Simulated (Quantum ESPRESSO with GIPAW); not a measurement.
# 17O and 91Zr NMR of ZrO2 (Cubic zirconia), calculated

Wanted: NMR shieldings for each site of ZrO2 (Cubic zirconia).

Method: DFT, PBEsol, plane-wave PAW (pslibrary 1.0.0 recipes), scalar-relativistic, GIPAW; a patched development version of the program, in Quantum ESPRESSO with GIPAW 8.0dev (patched build).

The database entry behind the starting cell differs from later determinations by our own check (about 0.5 % short), so it need not match the best structure at ambient conditions.

**1. The starting structure**

The structure is cubic, space group Fm-3m (No. 225). The conventional cell has a = 5.070 Å, b = 5.070 Å, c = 5.070 Å, α = 90.00°, β = 90.00°, γ = 90.00°. Nearest to Zr lie 8 O at 2.20 Å. O has 4 Zr at 2.20 Å nearest. Farther neighbours and most contacts between anions are not listed.

The cell is an entry of the Crystallography Open Database; it need not be the form that is stable at ambient conditions.

**2. Self-consistent run**

GIPAW is a response on top of the ground state, so the wavefunctions come first. Their errors pass straight into the induced current, hence the tight threshold. No empty states are asked for: the response is solved without them. The mesh has a spacing of 0.27 Å⁻¹ at most. The PAW files were made with ld1.x from the pslibrary 1.0.0 recipes, with GIPAW reconstruction switched on.

scf.in

```
&control
  calculation = 'scf'
  prefix = 'x'
  outdir = './tmp/'
  pseudo_dir = './'
/
&system
  ibrav = 0
  nat = 3
  ntyp = 2
  ecutwfc = 55
  ecutrho = 330
  nbnd = 12
/
&electrons
  conv_thr = 1.0d-10
  mixing_beta = 0.7
  electron_maxstep = 100
/
ATOMIC_SPECIES
  Zr 91.224 Zr.pbesol-spn-kjpaw_psl.1.0.0-gipaw.UPF
  O 15.999 O.pbesol-n-kjpaw_psl.1.0.0-gipaw.UPF
CELL_PARAMETERS angstrom
  0.00000000 2.53500000 2.53500000
  2.53500000 0.00000000 2.53500000
  2.53500000 2.53500000 0.00000000
ATOMIC_POSITIONS crystal
  Zr 0.00000000 0.00000000 0.00000000
  O 0.75000000 0.75000000 0.75000000
  O 0.25000000 0.25000000 0.25000000
K_POINTS automatic
  8 8 8 0 0 0
```

On the command line:

```sh
$ mpirun -np 4 pw.x -nk 4 -in scf.in > scf.out
```

Log:

```text
using ibrav=0 with symmetry is DISCOURAGED, use correct ibrav instead

     bravais-lattice index     =            0
     lattice parameter (alat)  =       6.7747  a.u.
     unit-cell volume          =     219.8672 (a.u.)^3
     number of atoms/cell      =            3
     number of atomic types    =            2
     number of electrons       =        24.00
     number of Kohn-Sham states=           12
     kinetic-energy cutoff     =      55.0000  Ry
     charge density cutoff     =     330.0000  Ry
     scf convergence threshold =      1.0E-10
     mixing beta               =       0.7000
     number of iterations used =            8  plain     mixing
     Exchange-correlation= SLA-PW-PSX-PSC
                           (   1   4  10   8   0   0   0)
[...]
Zr               12.00    91.22400     Zr( 1.00)
     O                 6.00    15.99900     O ( 1.00)

     48 Sym. Ops., with inversion, found
[...]
number of k points=    29
[...]
Dense  grid:    22219 G-vectors     FFT dimensions: (  40,  40,  40)

     Smooth grid:    12039 G-vectors     FFT dimensions: (  32,  32,  32)

     Check: negative core charge=   -0.000005

     Initial potential from superposition of free atoms

     starting charge      23.9980, renormalised to      24.0000
     Starting wfcs are   21 randomized atomic wfcs

     Self-consistent Calculation

     iteration #  1     ecut=    55.00 Ry     beta= 0.70
     Davidson diagonalization with overlap
     ethr =  1.00E-02,  avg # of iterations =  1.0

     total energy              =    -385.26867171 Ry
     estimated scf accuracy    <       1.11076748 Ry

     iteration #  2     ecut=    55.00 Ry     beta= 0.70
     Davidson diagonalization with overlap
     ethr =  4.63E-03,  avg # of iterations =  7.0

     total energy              =    -385.71601665 Ry
     estimated scf accuracy    <       1.24915650 Ry

     iteration #  3     ecut=    55.00 Ry     beta= 0.70
     Davidson diagonalization with overlap
     ethr =  4.63E-03,  avg # of iterations =  2.0

     total energy              =    -385.62381565 Ry
     estimated scf accuracy    <       0.27932671 Ry

[...]
c_bands: 2 eigenvalues not converged on the other pools
[...]
total energy              =    -385.89326135 Ry
[...]
iteration # 36     ecut=    55.00 Ry     beta= 0.70
     Davidson diagonalization with overlap
     ethr =  2.37E-12,  avg # of iterations =  7.0

     total energy              =    -385.89326134 Ry
     estimated scf accuracy    <       0.00000001 Ry

     iteration # 37     ecut=    55.00 Ry     beta= 0.70
     Davidson diagonalization with overlap
     ethr =  2.37E-12,  avg # of iterations =  7.9

     End of self-consistent calculation
     [one-electron energies left out]

!    total energy              =    -385.89326135 Ry
     total all-electron energy =     -7494.061772 Ry
     estimated scf accuracy    <          3.7E-11 Ry

     The total energy is the sum of the following terms:
     one-electron contribution =     -19.88379409 Ry
     hartree contribution      =      26.80246684 Ry
     xc contribution           =     -32.78703675 Ry
     ewald contribution        =    -135.66021788 Ry
     one-center paw contrib.   =    -224.36467946 Ry

     convergence has been achieved in  37 iterations
[...]
JOB DONE.
```

It took 13 s on 4 MPI ranks of Arm Neoverse V2, shared host; peak memory 0.4 GiB; 52 s of CPU time.

It converged in 37 cycles to an estimated accuracy of 4e-11 Ry, on 29 irreducible k-points.

**3. GIPAW: job nmr**

A uniform field breaks periodicity, so gipaw.x applies it as a wave of small q and takes the limit. It solves for the first-order states, builds the induced current and gets the field at each nucleus by Biot–Savart; the PAW spheres add what the smooth waves miss near the nuclei. pawproj makes the reconstruction use the PAW data sets' own projectors.

nmr.in

```
&inputgipaw
  job = 'nmr'
  prefix = 'x'
  tmp_dir = './tmp/'
  restart_mode = 'from_scratch'
  verbosity = 'low'
  q_gipaw = 0.01
  spline_ps = .true.
  conv_threshold = 1.0d-11
  use_nmr_macroscopic_shape = .false.
  pawproj(1) = .true.
  pawproj(2) = .true.
/
```

On the command line:

```sh
$ mpirun -np 4 gipaw.x -in nmr.in > nmr.out
```

Log:

```text
[banner, memory and clock lines left out]
[a note of our patched build left out]

     Parallelizing q-star over 1 images

     IMPORTANT: XC functional enforced from input :
     Exchange-correlation= PBESOL
                           (   1   4  10   8   0   0   0)
     Any further DFT definition will be discarded
     Please, verify this is what you really want

     Check: negative core charge=   -0.000005
[...]
projs nearly linearly dependent: l=0  n1,n2= 1, 2  s=  0.99376748
[...]
alpha_pv=     95.8496 eV

     spline_ps is .false., expect some extrapolation errors

     q-space interpolation up to    66.00 Rydberg

     GIPAW job: nmr
     NMR macroscopic correction: no
[...]
Computing the magnetic susceptibility     isolve=0    ethr=  0.1000E-10
     Starting from scratch
     k-point #    1 of    29      pool #  1    cpu time:       0.5
[...]
End of magnetic susceptibility calculation

     f-sum rule (1st term):
           -24.8073          0.0000          0.0000
             0.0000        -24.8073          0.0000
             0.0000          0.0000        -24.8073

     f-sum rule (2nd term):
            -0.3381          0.0000          0.0000
             0.0000         -0.3381          0.0000
             0.0000          0.0000         -0.3381

     f-sum rule (should be   -25.1439):
           -25.1454          0.0000          0.0000
             0.0000        -25.1454          0.0000
             0.0000          0.0000        -25.1454

[... susceptibilities left out ...]
     Contributions to the NMR chemical shifts: -------------------------------

     Macroscopic shape contribution in ppm:                    0.00
             0.0000          0.0000          0.0000
             0.0000          0.0000          0.0000
             0.0000          0.0000          0.0000

     Core contribution in ppm:

     Atom  1  Zr  pos: (  0.000000  0.000000  0.000000)  core sigma:        3666.73
     Atom  2  O   pos: (  1.060660  1.060660  1.060660)  core sigma:         270.50
     Atom  3  O   pos: (  0.353553  0.353553  0.353553)  core sigma:         270.50

     Bare contribution in ppm:

     Atom  1  Zr  pos: (  0.000000  0.000000  0.000000)  bare sigma:         -23.19
[...]
Atom  2  O   pos: (  1.060660  1.060660  1.060660)  bare sigma:         -65.73
[...]
Atom  3  O   pos: (  0.353553  0.353553  0.353553)  bare sigma:         -65.73
[...]
Diamagnetic contribution in ppm:

     Atom  1  Zr  pos: (  0.000000  0.000000  0.000000)  dia sigma:         -27.39
[...]
Atom  2  O   pos: (  1.060660  1.060660  1.060660)  dia sigma:          17.69
[...]
Atom  3  O   pos: (  0.353553  0.353553  0.353553)  dia sigma:          17.69
[...]
Paramagnetic contribution in ppm:

     Atom  1  Zr  pos: (  0.000000  0.000000  0.000000)  para sigma:       -2826.21
[...]
Atom  2  O   pos: (  1.060660  1.060660  1.060660)  para sigma:        -215.13
[...]
Atom  3  O   pos: (  0.353553  0.353553  0.353553)  para sigma:        -215.13
[...]
Paramagnetic US occ-occ contribution in ppm:

     Atom  1  Zr  pos: (  0.000000  0.000000  0.000000)  para_oo sigma:          -7.77
[...]
Atom  2  O   pos: (  1.060660  1.060660  1.060660)  para_oo sigma:           0.34
[...]
Atom  3  O   pos: (  0.353553  0.353553  0.353553)  para_oo sigma:           0.34
[...]
Paramagnetic US L_R Q_R contribution in ppm:

     Atom  1  Zr  pos: (  0.000000  0.000000  0.000000)  para_lq sigma:        1022.77
[...]
Atom  2  O   pos: (  1.060660  1.060660  1.060660)  para_lq sigma:        -215.66
[...]
Atom  3  O   pos: (  0.353553  0.353553  0.353553)  para_lq sigma:        -215.66
[...]
Total NMR chemical shifts in ppm: ---------------------------------------
     (adopting the Simpson convention for anisotropy and asymmetry)-----------

     Atom  1  Zr  pos: (  0.000000  0.000000  0.000000)  Total sigma:        1804.92
          1804.9214          0.0000         -0.0000
            -0.0000       1804.9214         -0.0000
            -0.0000         -0.0000       1804.9214

     Zr      1    anisotropy:      0.00    eta:    0.0000
[...]
Atom  2  O   pos: (  1.060660  1.060660  1.060660)  Total sigma:        -208.00
          -207.9995          0.0000          0.0000
             0.0000       -207.9995          0.0000
             0.0000          0.0000       -207.9995

     O       2    anisotropy:      0.00    eta:    0.0000
[...]
Atom  3  O   pos: (  0.353553  0.353553  0.353553)  Total sigma:        -208.00
[... its tensor is left out ...]
```

It took 55 s on 4 MPI ranks; peak memory 0.25 GiB.

The f-sum rule is met to 0.0015 of 25.1 (0.006 %). Converged shieldings require that this miss be small, but a small miss does not prove them.

From the symmetric part of each tensor, with principal values σ11 ≤ σ22 ≤ σ33: σ_iso is their mean, the span is σ33 − σ11 and the skew 3(σ_iso − σ22)/span. (gipaw.x prints an anisotropy in another convention.)

```
site  atom no.  atoms in cell  σ_iso (ppm)  span (ppm)  skew
  Zr         1              1         1805           0     -
   O         2              2       -208.0         0.0     -
```

The macroscopic shape term is switched off. For a spherical sample the valence susceptibility of this run would add about 3 ppm to every site, a rough estimate, since the susceptibility converges slowly and lacks part of the PAW terms. Differences within the crystal don't depend on it, but shieldings of different compounds can't be compared to better than a few ppm without it.

Zr and O sit on cubic site symmetry, where the tensor must be isotropic.

How the isotropic values are made up (ppm). The core part is that of the free atom's core; bare is the current of the smooth valence states; the last two are what the PAW spheres add to the diamagnetic and the paramagnetic current:

```
site    core   bare  reconstruction, dia  reconstruction, para
  Zr  3666.7  -23.2                -27.4               -1811.2
   O   270.5  -65.7                 17.7                -430.5
```

**4. Sites, surroundings and shifts**

Covalently bonded atoms count as neighbours within 1.18 times the sum of their radii. Otherwise a cation's neighbours lie within 1.2 times its shortest bond (1.3 for large cations, each anion's radius taken off where they differ), and an anion's are the cations that count it.

```
site  atom no.  atoms in cell  surroundings  bonds (Å)  σ_iso (ppm)
  Zr         1              1          ZrO8      2.195         1805
   O         2              2  bound to Zr4      2.195       -208.0
```

**5. Outcome**

* 17O shielding without shape term: -208.0 ppm
* 91Zr shielding without shape term: 1805 ppm

What this shows: 17O has one site (bound to Zr4), with isotropic shielding -208.0 ppm (shape term left out). A shift needs a reference, δ = σ_ref − σ, fixed on measured compounds; for 17O of this kind at this level too few were at hand, or they scattered too widely about a line, so none is given. No sound run at another cutoff or mesh is at hand, so convergence rests on the f-sum rule and on experience with these files. The scalar-relativistic files are used with non-relativistic response operators, which weighs most on the heavy atoms' own shieldings. This build of gipaw.x prints that it is not audited and that its numbers are no references by themselves. It also reports spline_ps as false although the input sets it; why was not traced. pw.x warned of eigenvalues not converged in some cycles of 3 ground-state runs, which then met the threshold.

[Banner, clock, file and message-heading lines were taken out of the pw.x and gipaw.x logs.]

[Logs are printed without paths, hosts, clocks, repeated set-up lines and the standing remarks that a program may print on its own settings, such as how far it seeks lower states.]

[Hosts, paths, dates, database ids (printed as entryN), source tags and the programs' standing remarks are cut or masked in the printed files.]

[Where no reference line passes its bar on scatter, no shift is given, so a measured shift of this compound may stand uncompared.]
